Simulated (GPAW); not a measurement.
# Collinear magnetic orders of EuF2 with GPAW, part 2 of 2

A self-consistent run ends on one state, which hangs on the start. Several orders of EuF2 are started in GPAW and their energies compared.

GPAW 26.7.0; PBE with U = 6 eV on Eu f; plane waves with GPAW's PAW setups, scalar-relativistic.

So far. Step 2 (Start 1: ferro +): After 10 cycles the largest moment stands at 6.81 μB. Step 3 (Run 2 (antiferro q=(0,1/2,1/2) +-)): It lies 0.898 meV a seeded atom over the first start, and its largest moment is 6.81 μB against 6.81 μB.

The database entry behind the starting cell differs from later determinations by our own check (about 0.8 % short), so it need not match the best structure at ambient conditions.

**4. Start 3: antiferro q=(0,0,1/2) +-**

Another pattern of signs weighs the neighbour shells otherwise.

This order needs a doubled cell of 6 atoms. Its mesh is chosen so that both cells sample the same points.

order3.py reads:

```python
import json
import numpy as np
from ase import Atoms
from ase.parallel import paropen, parprint
from gpaw import GPAW

atoms = Atoms(['Eu', 'Eu', 'F', 'F', 'F', 'F'],
    cell=[[0.0, 2.898, 2.898],
         [2.898, 0.0, 2.898],
         [5.796, 5.796, 0.0]],
    scaled_positions=[[0.0, 0.0, 0.0],
         [0.0, 0.0, 0.5],
         [0.25, 0.25, 0.125],
         [0.25, 0.25, 0.625],
         [0.75, 0.75, 0.375],
         [0.75, 0.75, 0.875]],
    pbc=True,
    magmoms=[7.0, -7.0, 0.0, 0.0, 0.0, 0.0])
atoms.calc = GPAW(mode={'name': 'pw', 'ecut': 700},
    xc='PBE',
    kpts={'size': (8, 8, 4), 'gamma': True},
    occupations={'name': 'fermi-dirac', 'width': 0.05},
    convergence={'density': 1e-05, 'energy': 1e-05},
    maxiter=200,
    setups={'Eu': ':f,6.0'},
    symmetry={'tolerance': 1e-4},
    txt='order3.txt')
e = atoms.get_potential_energy(force_consistent=True)
res = {'free_energy': e, 'energy_sigma0': atoms.get_potential_energy(), 'fermi_energy': atoms.calc.get_fermi_level()}
res['moments'] = atoms.get_magnetic_moments().tolist()
res['total'] = atoms.get_magnetic_moment()
parprint('site moments (muB):', np.round(res['moments'], 3))
parprint(f"total moment: {res['total']:.3f} muB")
parprint(f'free energy: {e:.6f} eV')
atoms.calc.write('order3.gpw')
with paropen('results.json', 'w') as f:
    json.dump(res, f)
```

Run with:

```bash
OMP_NUM_THREADS=1 mpirun -n 4 gpaw python order3.py > order3.log
```

Output:

```text
site moments (muB): [ 6.812e+00 -6.812e+00 -6.000e-03  6.000e-03  6.000e-03 -6.000e-03]
total moment: -0.000 muB
free energy: -49.685670 eV

--- order3.txt ---
Input parameters:
  mode=PW(ecut=700),
  convergence={'density': 1e-05, 'energy': 1e-05},
  kpts=MonkhorstPack(size=(8, 8, 4), gamma=True),
  maxiter=200,
  occupations=Occupations(name='fermi-dirac', width=0.05),
  setups={'Eu': ':f,6.0'},
[...]
|         37 |        12.640 |     0.000 |        12.640 |     0.000 |
|         38 |        14.341 |     0.000 |        14.341 |     0.000 |
|        ... |               |           |               |           |
|         41 |        15.328 |     0.000 |        15.328 |     0.000 |

Gap: 2.277 eV
Transition (v -> c):
  (s=1, k=38, n=30, [0.38, -0.25, 0.25]) -> (s=1, k=0, n=31, [0.00, 0.00, 0.00])
Direct/indirect transitions are different
Direct gap: 2.316 eV
Transition at: (s=1, k=0, n=30, [0.00, 0.00, 0.00])

[key lines of the parts left out:]
Free energy:     -49.685670
Converged in 11 steps
dipole moment: (-63.318786, -63.318786, -63.318787)  # |e|*Ang
Fermi level: 7.975
```

The job ended after 67 s (4 MPI ranks of AMD EPYC 9R45 (Zen 5), shared host; peak memory 1.6 GiB).

Spin moment in the augmentation sphere by atom:

| atom | spin moment in the augmentation sphere (μB) |
| --- | --- |
| Eu1 | 6.81 |
| Eu2 | -6.81 |
| F3 | -0.01 |
| F4 | 0.01 |
| F5 | 0.01 |
| F6 | -0.01 |

This step gave:

| Property | Result |
| --- | --- |
| magnetization | 0 μB |
| final state | antiferromagnetic |

It lies 0.514 meV a seeded atom under the first start, and its largest moment is 6.81 μB against 6.81 μB.

**5. Order 4, typed as no spin polarisation**

A run without seeds gives the energy of the state without moments.

nospin.py reads:

```python
import json
import numpy as np
from ase import Atoms
from ase.parallel import paropen, parprint
from gpaw import GPAW

atoms = Atoms(['Eu', 'F', 'F'],
    cell=[[0.0, 2.898, 2.898],
         [2.898, 0.0, 2.898],
         [2.898, 2.898, 0.0]],
    scaled_positions=[[0.0, 0.0, 0.0],
         [0.25, 0.25, 0.25],
         [0.75, 0.75, 0.75]],
    pbc=True)
atoms.calc = GPAW(mode={'name': 'pw', 'ecut': 700},
    xc='PBE',
    kpts={'size': (8, 8, 8), 'gamma': True},
    occupations={'name': 'fermi-dirac', 'width': 0.05},
    convergence={'density': 1e-05, 'energy': 1e-05},
    maxiter=200,
    setups={'Eu': ':f,6.0'},
    symmetry={'tolerance': 1e-4},
    txt='nospin.txt')
e = atoms.get_potential_energy(force_consistent=True)
res = {'free_energy': e, 'energy_sigma0': atoms.get_potential_energy(), 'fermi_energy': atoms.calc.get_fermi_level()}
parprint(f'free energy: {e:.6f} eV')
atoms.calc.write('nospin.gpw')
with paropen('results.json', 'w') as f:
    json.dump(res, f)
```

Run with:

```bash
OMP_NUM_THREADS=1 mpirun -n 4 gpaw python nospin.py > nospin.log
```

Output:

```text
free energy: -13.136008 eV

--- nospin.txt ---
Input parameters:
  mode=PW(ecut=700),
  convergence={'density': 1e-05, 'energy': 1e-05},
  kpts=MonkhorstPack(size=(8, 8, 8), gamma=True),
  maxiter=200,
  occupations=Occupations(name='fermi-dirac', width=0.05),
  setups={'Eu': ':f,6.0'},
  symmetry=Symmetry(tolerance=0.0001),
  xc=XC(name='PBE')

Diagonalizing LCAO Hamiltonian
Converting LCAO to pw mode

[...]
|          0 |       -33.245 |     2.000 |
|        ... |               |           |
|          8 |         0.327 |     2.000 |
|          9 |         2.006 |     2.000 |
|         10 |         2.006 |     2.000 |
|         11 |         2.006 |     2.000 |
[...]
|         19 |        10.267 |     0.000 |
|         20 |        11.332 |     0.000 |
|         21 |        11.332 |     0.000 |
|         22 |        14.033 |     0.000 |

No gap
No difference between direct/indirect transitions

[key lines of the parts left out:]
Free energy:     -13.136008
Converged in 15 steps
dipole moment: (-32.542117, -32.542117, -32.542117)  # |e|*Ang
Fermi level: 9.641
```

Run time: 8.9 s. Hardware: 4 MPI ranks; peak memory 0.87 GiB; 35 s of CPU time.

Numbers from this step:

```
final state : non-magnetic (no spin polarisation)
```

It lies 11706 meV a seeded atom over the first start.

**6. Ranking**

These are free energies at a smearing of 0.05 eV, so its entropy term is in the differences. They are divided by the number of seeded atoms, so that cells of unlike size compare. Wavevectors q in the names are fractions of the reciprocal vectors of the first run's cell.

Orders:

| start | final state | typed order kept | energy over the lowest (meV a seeded atom) | largest site moment (μB) | net moment (μB a primitive cell) | mesh matched | CPU time (s) |
| --- | --- | --- | --- | --- | --- | --- | --- |
| ferro + | ferromagnetic | yes | 0.5141 | 6.813 | 7 | yes | 48.38 |
| antiferro q=(0,1/2,1/2) +- | antiferromagnetic | yes | 1.412 | 6.812 | 0 | yes | 627.3 |
| antiferro q=(0,0,1/2) +- | antiferromagnetic | yes | 0 | 6.812 | 0 | yes | 267 |
| no spin polarisation | non-magnetic | - | 11707 | 0 | 0 | yes | 34.76 |

**7. Outcome**

| Quantity | Value |
| --- | --- |
| lowest state found | antiferromagnetic (typed antiferro q=(0,0,1/2) +-) |
| largest site moment | 6.81 μB |
| next state | ferromagnetic, 0.514 meV a seeded atom higher |
| run without spin seeds, over the lowest | 11707 meV a seeded atom |

**Reading.** The lowest state found is antiferromagnetic, reached from the start antiferro q=(0,0,1/2) +-, with moments up to 6.81 μB. The two lowest states lie so close that the mesh, the functional or spin–orbit coupling could swap them. Under a U a spinless open shell is left with part-filled orbitals, which the U penalises, so its energy is no clean measure of what the moments gain. This is the lowest of 4 finished starts, no proof of the ground state. The f shell is half filled, so the spin-only picture is fair.

[Logs and program files are shortened in this print: banners, set-up blocks, solver, clock and traceback lines can be left out without a mark of their own.]

[Logs are printed without paths, hosts, clocks, repeated set-up lines and the standing remarks that a program may print on its own settings, such as how far it seeks lower states.]

[Hosts, paths, dates, database ids (printed as entryN), source tags and the programs' standing remarks are cut or masked in the printed files.]

[Where a cell is said to come from a database of computed structures, the database is the Materials Project.]
